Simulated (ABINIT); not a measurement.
**NaF (Villiaumite): Bethe-Salpeter spectra with ABINIT**

How far does the k mesh set the exciton binding of NaF (Villiaumite)?

Main program and level: ABINIT 10.8.3; PBE and many-body steps on it, plane waves.

The database entry behind the starting cell differs from later determinations by our own check (0.1 to 0.3 % short, probably kX units), so it need not match the best structure at ambient conditions.

**1. Set-up**

The structure is cubic, space group Fm-3m (No. 225). Conventional cell: a = 4.620 Å, b = 4.620 Å, c = 4.620 Å, α = 90.00°, β = 90.00°, γ = 90.00°. Nearest to Na lie 6 F at 2.31 Å. Nearest to F lie 6 Na at 2.31 Å. Farther neighbours and most contacts between anions are not listed.

The cell and positions come from the Crystallography Open Database and are kept as given unless a step says otherwise.

**2. Empty states on the mesh, 6×6×6 mesh, 151 bands**

This step: ABINIT 10.8.3; DFT, PBE, plane waves, norm-conserving pseudopotentials.

The sums over transitions need many empty states on a uniform mesh; this step solves for them.

File run.abi:

```
acell 3*1.0 Angstrom
rprim 
  0.000000000000 2.310000000000 2.310000000000
  2.310000000000 0.000000000000 2.310000000000
  2.310000000000 2.310000000000 0.000000000000
ntypat 2
znucl 11 9
natom 2
typat 1 2
xred 
  0.000000000000 0.000000000000 0.000000000000
  0.500000000000 0.500000000000 0.500000000000
pp_dirpath "pseudos"
pseudos "Na.upf, F.upf"
ecut 38
ngkpt 6 6 6
nshiftk 1
shiftk 0 0 0
kptopt 1
chksymbreak 0
irdden 1
istwfk *1
nband 151
prtvol 0
optdriver 6
gwr_task "HDIAGO"
paral_kgb 0
occopt 1
indata_prefix "in"
outdata_prefix "out"
tmpdata_prefix "tmp"
```

Run with:

```console
$ OMP_NUM_THREADS=1 mpirun -n 4 abinit run.abi > log
```

Log:

```text
.Version 10.8.3 of ABINIT. v10.8.2 released Aug 2026.

 Symmetries : space group Fm -3 m (#225); Bravais cF (face-center cubic)
[... echo of the input left out ...]
== DATASET  1 ==================================================================
-   mpi_nproc: 4, omp_nthreads: 1 (-1 if OMP is not activated)

--- !DatasetInfo
iteration_state: {dtset: 1, }
dimensions: {natom: 2, nkpt: 16, mband: 151, nsppol: 1, nspinor: 1, nspden: 1, mpw: 1874, }
cutoff_energies: {ecut:  38.0, pawecutdg:  -1.0, }
[...]
Direct band gap semiconductor
 Fundamental gap:     6.390 (eV)
   VBM:    -1.330 (eV) at k: [ 0.0000E+00,  0.0000E+00,  0.0000E+00]
   CBM:     5.060 (eV) at k: [ 0.0000E+00,  0.0000E+00,  0.0000E+00]
 Direct gap:         6.390 (eV) at k: [ 0.0000E+00,  0.0000E+00,  0.0000E+00]

== END DATASET(S) ==============================================================
================================================================================

 -outvars: echo values of variables after computation  --------
           etotal      0.0000000000E+00
            nband         151
             nkpt          16
          spgroup         225
 [... the other variables as echoed above ...]

 Calculation completed.
```

Elapsed: 16 s, on 4 MPI ranks of Intel Xeon Platinum 8488C (Sapphire Rapids), shared host; peak memory 1.1 GiB; 64 s of CPU time.

This step gave:

- gap: 6.390 eV
- k of the valence top: 0, 0, 0
- k of the conduction bottom: 0, 0, 0
- least direct gap: 6.390 eV
- k points computed: 16
- lowest point of the top converged band, above the valence top: 173.2584 eV

On this mesh the gap is 6.390 eV.

The density comes from a self-consistent run that is not shown.

**3. Screening, 6×6×6 mesh, 143 bands, screening to 239.5 eV**

The RPA dielectric matrix is built and inverted for each q.

This step: RPA screening on PBE, plane waves, norm-conserving pseudopotentials.

Changes to run.abi since step 2:

```diff
@@ -20,10 +20,11 @@
 chksymbreak 0
-irdden 1
 istwfk *1
-nband 151
-prtvol 0
-optdriver 6
-gwr_task "HDIAGO"
-paral_kgb 0
 occopt 1
+irdwfk 1
+optdriver 3
+nband 143
+ecuteps 8.8
+inclvkb 2
+awtr 1
+symchi 1
 indata_prefix "in"
```

Log:

```text
.Version 10.8.3 of ABINIT. v10.8.2 released Aug 2026.

 Symmetries : space group Fm -3 m (#225); Bravais cF (face-center cubic)
[... echo of the input left out ...]
== DATASET  1 ==================================================================
-   mpi_nproc: 4, omp_nthreads: 1 (-1 if OMP is not activated)

--- !DatasetInfo
iteration_state: {dtset: 1, }
dimensions: {natom: 2, nkpt: 16, mband: 143, nsppol: 1, nspinor: 1, nspden: 1, mpw: 1874, }
cutoff_energies: {ecut:  38.0, pawecutdg:  -1.0, }
[...]
--------------------------------------------------------------------------------
[... chi0 elements left out ...]
 For q-point:  0.000010 0.000020 0.000030
  dielectric constant =   1.8002
  dielectric constant without local fields =   1.9000

  Average fulfillment of the sum rule on Im[epsilon] for q-point    1 :     76.66  [%]
[... wings left out ...]
  q-point number  2        q = ( 0.166667, 0.000000, 0.000000) [r.l.u.]
--------------------------------------------------------------------------------
[... chi0 elements left out ...]
  Average fulfillment of the sum rule on Im[epsilon] for q-point    2 :     89.05  [%]

 [... 14 further q-points ...]
```

It took 77 s on 4 MPI ranks; peak memory 1.1 GiB; 5.1 min of CPU time.

This step gave:

| Item | Value |
| --- | --- |
| ε∞ with local fields, on this mesh, along the program's q direction | 1.800 |
| the same without local fields | 1.9 |
| plasma frequency | 29.91 eV |
| plane waves in the screening matrix | 181 |

Local fields lower ε∞ by 5 %.

**4. Self-energy, 6×6×6 mesh, 143 bands, screening to 239.5 eV**

The self-energy is evaluated for the states that the input lists, and the levels follow from it, in one-shot runs by the linearised quasiparticle equation.

This step: G0W0 on PBE, plane waves, norm-conserving pseudopotentials.

Changes to run.abi since step 3:

```diff
@@ -23,8 +23,15 @@
 irdwfk 1
-optdriver 3
+optdriver 4
 nband 143
+gwcalctyp 0
+ecutsigx 38
+symsigma 1
+nkptgw 1
+kptgw 
+  0.0000000000 0.0000000000 0.0000000000
+bdgw 
+  6 12
 ecuteps 8.8
-inclvkb 2
-awtr 1
-symchi 1
+irdscr 1
+ppmodel 1
 indata_prefix "in"
```

Log:

```text
.Version 10.8.3 of ABINIT. v10.8.2 released Aug 2026.

 Symmetries : space group Fm -3 m (#225); Bravais cF (face-center cubic)
[... echo of the input left out ...]
== DATASET  1 ==================================================================
-   mpi_nproc: 4, omp_nthreads: 1 (-1 if OMP is not activated)

--- !DatasetInfo
iteration_state: {dtset: 1, }
dimensions: {natom: 2, nkpt: 16, mband: 143, nsppol: 1, nspinor: 1, nspden: 1, mpw: 1874, }
cutoff_energies: {ecut:  38.0, pawecutdg:  -1.0, }
[...]
10  17.827  -7.169  -2.170  -3.210   0.903  -0.107  -5.553   1.616  19.443
       11  17.827  -7.169  -2.170  -3.210   0.903  -0.107  -5.553   1.616  19.443
       12  17.827  -7.169  -2.170  -3.210   0.903  -0.107  -5.553   1.616  19.443

== END DATASET(S) ==============================================================
================================================================================

 -outvars: echo values of variables after computation  --------
           etotal      0.0000000000E+00
            nband         143
             nkpt          16
          spgroup         225
 [... the other variables as echoed above ...]

 Calculation completed.
```

Elapsed: 8.1 s, on 4 MPI ranks; peak memory 0.94 GiB; 31 s of CPU time.

Numbers from this step:

```
G0W0 gap on the points computed              : 10.57 eV
starting gap on the mesh                     : 6.390 eV
k of the valence top                         : 0, 0, 0
k of the conduction bottom                   : 0, 0, 0
least direct G0W0 gap on the computed points : 10.57 eV
```

The gap on the mesh goes from 6.39 eV to 10.57 eV, a correction of +4.18 eV.

The gap opens by 4.175 eV; the next steps shift the empty bands rigidly by 4.175 eV.

**5. Excitons**

Light makes an electron and a hole together. The Bethe-Salpeter equation adds their screened attraction and their exchange, in a window of bands around the gap.

This step: Bethe-Salpeter equation on PBE with a scissors shift, plane waves, norm-conserving pseudopotentials.

Changes to run.abi since step 4:

```diff
@@ -23,15 +23,17 @@
 irdwfk 1
-optdriver 4
-nband 143
-gwcalctyp 0
-ecutsigx 38
-symsigma 1
-nkptgw 1
-kptgw 
-  0.0000000000 0.0000000000 0.0000000000
-bdgw 
-  6 12
-ecuteps 8.8
+optdriver 99
+bs_calctype 1
+mbpt_sciss 4.175 eV
+bs_loband 6
+nband 10
+bs_exchange_term 1
+bs_coulomb_term 11
+bs_coupling 0
+bs_algorithm 1
+bs_freq_mesh 0 17 0.1 eV
+zcut 0.15 eV
+ecuteps 4
+ecutwfn 19
+inclvkb 2
 irdscr 1
-ppmodel 1
 indata_prefix "in"
```

Log:

```text
.Version 10.8.3 of ABINIT. v10.8.2 released Aug 2026.

 Symmetries : space group Fm -3 m (#225); Bravais cF (face-center cubic)
[... echo of the input left out ...]
== DATASET  1 ==================================================================
-   mpi_nproc: 4, omp_nthreads: 1 (-1 if OMP is not activated)

--- !DatasetInfo
iteration_state: {dtset: 1, }
dimensions: {natom: 2, nkpt: 16, mband: 10, nsppol: 1, nspinor: 1, nspden: 1, mpw: 680, }
cutoff_energies: {ecut:  19.0, pawecutdg:  -1.0, }
electrons: {nelect:   1.60000000E+01, charge:   0.00000000E+00, occopt:   1.00000000E+00, tsmear:   1.00000000E-02, }

 Exciton: Calculation of dielectric properties by solving the Bethe-Salpeter equation
 in frequency domain and reciprocal space on a transitions basis set.
 Based on a program developed by L. Reining, V. Olevano, F. Sottile,
 S. Albrecht, and G. Onida. Incorporated in ABINIT by M. Giantomassi.

.Using double precision arithmetic ; gwpc =  8

[... cell and pseudopotentials left out ...]
--------------------------------------------------------------------------------

 ==== K-mesh for the wavefunctions ====
 Number of points in the irreducible wedge :    16
[... list of points left out ...]
 Together with 48 symmetry operations and time-reversal symmetry
 yields   216 points in the full Brillouin Zone.

 ==== Q-mesh for the screening function ====
 Number of points in the irreducible wedge :    16
[... list of points left out ...]
 Together with 48 symmetry operations and time-reversal symmetry
 yields   216 points in the full Brillouin Zone.

 vcoul_init : cutoff-mode = AUXILIARY_FUNCTION
 q-points for optical limit:   1
     1)      0.000010    0.000020    0.000030
 setmesh: FFT mesh size selected  =    18x   18x   18
          total number of points  =         5832

 ==== Fundamental parameters for the solution of the Bethe-Salpeter equation: ====
 Algorithm: Direct diagonalization.
 Dimension of the v, W matrices,  npweps  = 59
 Cutoff for the wavefunctions,    npwwfn  = 645
 Number of k-points in the IBZ,   nkibz   = 16
 Highest empty band included,     nband   = 10
 === Spin UP ===
 Number of resonant transitions          1296
 Lowest occupied state                   6
 Highest occupied state                  8
 Lowest unoccupied state                 9
 Highest unoccupied state                10
 Minimum frequency [eV]           Emin    =   0.00
 Maximum frequency [eV]           Emax    =  17.00
 Frequency step [eV]              dE      =   0.10
 Lorentzian broadening [eV]       eta     =   0.15
 RPA L0 with KS energies and KS wavefunctions
 Scissors operator energy [eV] =          4.17
 Local fields effects (v term) included
 Excitonic effects (W term) included
 Full W_GG' included
 W is read from an external SCR file
 Resonant-only calculation (Hermitian case)

 Calculating epsilon_Macro(q-->0,w), along the following directions:
 q = (  0.802233  0.000000  0.000000) [r.l.u.]
 q = (  0.000000  0.802233  0.000000) [r.l.u.]
 q = (  0.000000  0.000000  0.802233) [r.l.u.]
 q = ( -0.000000  0.694754  0.694754) [r.l.u.]
 q = (  0.694754  0.000000  0.694754) [r.l.u.]
 q = (  0.694754  0.694754  0.000000) [r.l.u.]
 Number of electrons calculated from density =   15.9561; Expected =   16.0000
 average of density, n =  0.095910
 r_s =    1.3552
 omega_plasma =   29.8736 [eV]

. Writing resonant excitonic Hamiltonian on file out_BSR; file size=   0.01 [Gb].
 Direct diagonalization of the resonant excitonic Hamiltonian, Matrix size= 1296
. Using LAPACK sequential version.
 Excitonic eigenvalues in eV up to n=   32
   8.66232   8.67454   8.67555   9.61205   9.61777   9.61824  10.01404  10.02131
  10.02237  10.07350  10.07451  10.15330  10.15415  10.16165  10.33609  10.33620
  10.33622  10.33774  10.33776  10.53551  10.53574  10.53646  10.54540  10.54557
  10.54834  10.55344  10.62250  10.62257  10.62258  10.64174  10.64293  10.64313

 First excitonic eigenvalue=    8.66 [eV]
 Last  excitonic eigenvalue=   22.05 [eV]

 GW  direct gap      10.56  0.00 [eV]
 EXC direct gap       8.66  0.00 [eV]
 EXC binding energy   1.90  0.00 [eV]

 Excitonic eigenvalues up to the GW energy gap [eV]
  1 (  8.66  0.00)
  2 (  8.67  0.00)
  3 (  8.68  0.00)
  4 (  9.61  0.00)
  5 (  9.62  0.00)
  6 (  9.62  0.00)
[...]
24 ( 10.55  0.00)
 25 ( 10.55  0.00)
 26 ( 10.55  0.00)

 Macroscopic dielectric function:
 omega [eV] <KS_RPA_nlf>  <GW_RPA_nlf>  <BSE>
   0.0000   1.4818   0.0000   1.3467   0.0000   1.4563   0.0000
   0.1000   1.4819   0.0001   1.3467   0.0000   1.4563   0.0001
   0.2000   1.4820   0.0003   1.3467   0.0001   1.4564   0.0002
   0.3000   1.4823   0.0004   1.3468   0.0001   1.4566   0.0004
   0.4000   1.4826   0.0006   1.3469   0.0002   1.4569   0.0005
   0.5000   1.4830   0.0007   1.3471   0.0002   1.4573   0.0006
   0.6000   1.4835   0.0008   1.3472   0.0003   1.4577   0.0007
   0.7000   1.4841   0.0010   1.3474   0.0003   1.4582   0.0008
   0.8000   1.4848   0.0011   1.3477   0.0004   1.4589   0.0010
   0.9000   1.4856   0.0013   1.3480   0.0004   1.4595   0.0011

 Writing KS-RPA macroscopic dielectric function without local fields to file: out_RPA_NLF_MDF
 Writing GW-RPA macroscopic dielectric function without local fields to file: out_GW_NLF_MDF
 Writing EXC Macroscopic dielectric function to file: out_EXC_MDF

== END DATASET(S) ==============================================================
================================================================================

 -outvars: echo values of variables after computation  --------
           etotal      0.0000000000E+00
            nband          10
             nkpt          16
          spgroup         225
 [... the other variables as echoed above ...]

 Calculation completed.
```

The job ended after 27 s (4 MPI ranks; peak memory 0.36 GiB).

Numbers from this step:

```yaml
direct_gap_of_the_transition_levels: 10.57 eV
transitions_in_the_window: 1296
first_strong_exciton_over_a_fiftieth_of_the_strongest_listed: 8.662 eV
lowest_state: 8.662 eV
binding_of_the_lowest_state_below_the_direct_gap: 1.903 eV
coulomb_term_of_one_mesh_cell: 1.301 eV
```

The binding is 1.5 times the screened Coulomb term of one mesh cell (1.30 eV), so it is not shown settled.

The lowest state lies at 8.662 eV, 1.903 eV under the direct gap.

Lines within 3 meV are set at the lowest of them, and the highest group, which the list may cut short, is left out. Exciton lines, with heights relative to the strongest:

```tsv
position (eV)	lines merged	oscillator strength, relative
8.662	1	54
8.675	2	100
9.612	1	14
9.618	2	26
10.014	1	0.0
10.021	2	0.0
10.073	2	0.0
10.153	2	0.0
10.162	1	0.0
```

The ε₂ has structure finer than the step of the table below, so its rows give means over 0.5 eV, whole bins alone (the curve runs from 0 to 16.9 eV). Peaks (eV: height): BSE 8.70: 4.85, 9.60: 1.44, 11.30: 1.23, 13.20: 1.72, 15.80: 1.40; no electron-hole interaction 11.60: 1.13, 12.90: 0.946, 13.60: 2.11, 15.60: 1.57, 16.80: 1.03; Kohn-Sham, no shift 7.40: 1.17, 8.80: 0.952, 9.50: 2.24, 11.50: 1.59, 12.60: 1.03, 14.00: 1.92, 14.90: 1.19.

Mean over the three Cartesian directions of q; broadening 0.15 eV; transition window only. Limits: finite bands, cutoff and mesh; exciton not shown settled in the k mesh. Table of ε₂ by photon energy; means over each step:

```tsv
photon energy (eV)	BSE	no electron-hole interaction	Kohn-Sham, no shift
0.5	6.1e-4	2.2e-4	7.0e-4
1.0	0.00124	4.7e-4	0.00142
1.5	0.00190	7.3e-4	0.00220
2.0	0.00263	9.8e-4	0.00310
2.5	0.00345	0.00126	0.00410
3.0	0.00443	0.00156	0.00532
3.5	0.00562	0.00190	0.00687
4.0	0.00709	0.00224	0.00893
4.5	0.00903	0.00266	0.0119
5.0	0.0116	0.00310	0.0168
5.5	0.0154	0.00370	0.0267
6.0	0.0212	0.00434	0.0739
6.5	0.0310	0.00514	0.186
7.0	0.0502	0.00615	0.278
7.5	0.0980	0.00748	0.946
8.0	0.300	0.00923	0.512
8.5	2.52	0.0118	0.500
9.0	1.42	0.0157	0.710
9.5	0.921	0.0230	1.46
10.0	0.365	0.0454	0.361
10.5	0.224	0.178	0.618
11.0	0.700	0.165	1.33
11.5	0.618	0.781	1.36
12.0	0.407	0.721	0.473
12.5	0.380	0.353	0.841
13.0	0.812	0.740	0.866
13.5	0.822	1.31	0.959
14.0	0.501	0.643	1.73
14.5	0.747	0.413	1.23
15.0	0.657	1.13	0.849
15.5	1.08	1.47	0.444
16.0	1.25	0.722	0.277
16.5	1.05	0.651	0.266
```

**6. Triplet (no exchange term)**

Changes to run.abi since step 5:

```diff
@@ -28,3 +28,3 @@
 nband 10
-bs_exchange_term 1
+bs_exchange_term 0
 bs_coulomb_term 11
@@ -32,3 +32,3 @@
 bs_algorithm 1
-bs_freq_mesh 0 17 0.1 eV
+bs_freq_mesh 0 15 0.1 eV
 zcut 0.15 eV
```

Log:

```text
.Version 10.8.3 of ABINIT. v10.8.2 released Aug 2026.

 Symmetries : space group Fm -3 m (#225); Bravais cF (face-center cubic)
[... echo of the input left out ...]
== DATASET  1 ==================================================================
-   mpi_nproc: 4, omp_nthreads: 1 (-1 if OMP is not activated)

--- !DatasetInfo
iteration_state: {dtset: 1, }
dimensions: {natom: 2, nkpt: 16, mband: 10, nsppol: 1, nspinor: 1, nspden: 1, mpw: 680, }
cutoff_energies: {ecut:  19.0, pawecutdg:  -1.0, }
electrons: {nelect:   1.60000000E+01, charge:   0.00000000E+00, occopt:   1.00000000E+00, tsmear:   1.00000000E-02, }

 Exciton: Calculation of dielectric properties by solving the Bethe-Salpeter equation
 in frequency domain and reciprocal space on a transitions basis set.
 Based on a program developed by L. Reining, V. Olevano, F. Sottile,
 S. Albrecht, and G. Onida. Incorporated in ABINIT by M. Giantomassi.

.Using double precision arithmetic ; gwpc =  8

[... cell and pseudopotentials left out ...]
--------------------------------------------------------------------------------

 ==== K-mesh for the wavefunctions ====
 Number of points in the irreducible wedge :    16
[... list of points left out ...]
 Together with 48 symmetry operations and time-reversal symmetry
 yields   216 points in the full Brillouin Zone.

 ==== Q-mesh for the screening function ====
 Number of points in the irreducible wedge :    16
[... list of points left out ...]
 Together with 48 symmetry operations and time-reversal symmetry
 yields   216 points in the full Brillouin Zone.

 vcoul_init : cutoff-mode = AUXILIARY_FUNCTION
 q-points for optical limit:   1
     1)      0.000010    0.000020    0.000030
 setmesh: FFT mesh size selected  =    18x   18x   18
[...]
average of density, n =  0.095910
 r_s =    1.3552
 omega_plasma =   29.8736 [eV]

. Writing resonant excitonic Hamiltonian on file out_BSR; file size=   0.01 [Gb].
 Direct diagonalization of the resonant excitonic Hamiltonian, Matrix size= 1296
. Using LAPACK sequential version.
 Excitonic eigenvalues in eV up to n=   32
   8.58096   8.59623   8.59739   9.58905   9.59527   9.59573  10.01403  10.02090
  10.02204  10.06691  10.06805  10.14306  10.14413  10.15205  10.33604  10.33616
  10.33618  10.33774  10.33776  10.35185  10.53291  10.53318  10.53368  10.54157
  10.54177  10.54573  10.62249  10.62257  10.62257  10.64174  10.64292  10.64312

 First excitonic eigenvalue=    8.58 [eV]
 Last  excitonic eigenvalue=   22.04 [eV]

 GW  direct gap      10.56  0.00 [eV]
 EXC direct gap       8.58  0.00 [eV]
 EXC binding energy   1.98  0.00 [eV]

 Excitonic eigenvalues up to the GW energy gap [eV]
  1 (  8.58  0.00)
  2 (  8.60  0.00)
  3 (  8.60  0.00)
[...]
25 ( 10.54  0.00)
 26 ( 10.55  0.00)

 Macroscopic dielectric function:
 omega [eV] <KS_RPA_nlf>  <GW_RPA_nlf>  <BSE>
   0.0000   1.4818   0.0000   1.3467   0.0000   1.4629   0.0000
   0.1000   1.4819   0.0001   1.3467   0.0000   1.4629   0.0001
   0.2000   1.4820   0.0003   1.3467   0.0001   1.4630   0.0003
[...]
0.8000   1.4848   0.0011   1.3477   0.0004   1.4656   0.0010
   0.9000   1.4856   0.0013   1.3480   0.0004   1.4663   0.0011

 Writing KS-RPA macroscopic dielectric function without local fields to file: out_RPA_NLF_MDF
 Writing GW-RPA macroscopic dielectric function without local fields to file: out_GW_NLF_MDF
 Writing EXC Macroscopic dielectric function to file: out_EXC_MDF

== END DATASET(S) ==============================================================
================================================================================

 -outvars: echo values of variables after computation  --------
           etotal      0.0000000000E+00
            nband          10
             nkpt          16
          spgroup         225
 [... the other variables as echoed above ...]

 Calculation completed.
```

Wall time 26 s (4 MPI ranks); peak memory 0.36 GiB.

The lowest triplet lies at 8.581 eV; without spin-orbit coupling triplets are dark, so no spectrum is read.

(Part 1 of 3 ends here.)

[Paths, hosts, dates, memory and timing lines, banners, echoed tables and standing remarks are left out of the program output.]

[Logs are printed without paths, hosts, clocks, repeated set-up lines and the standing remarks that a program may print on its own settings, such as how far it seeks lower states.]

[Runs of the session that timed out or met a known fault of the program may be left out.]

[Hosts, paths, dates, database ids (printed as entryN), source tags and the programs' standing remarks are cut or masked in the printed files.]

[G0W0 gaps are taken among the corrected bands and points alone; a level outside them can change the order at an edge.]

[Where the unnamed code stands beside ABINIT at settings called matched, ABINIT's density can come from a denser mesh and the files from another edition; pairs whose starting gaps differed by over 0.03 eV were left out, so agreement reads better than it is.]
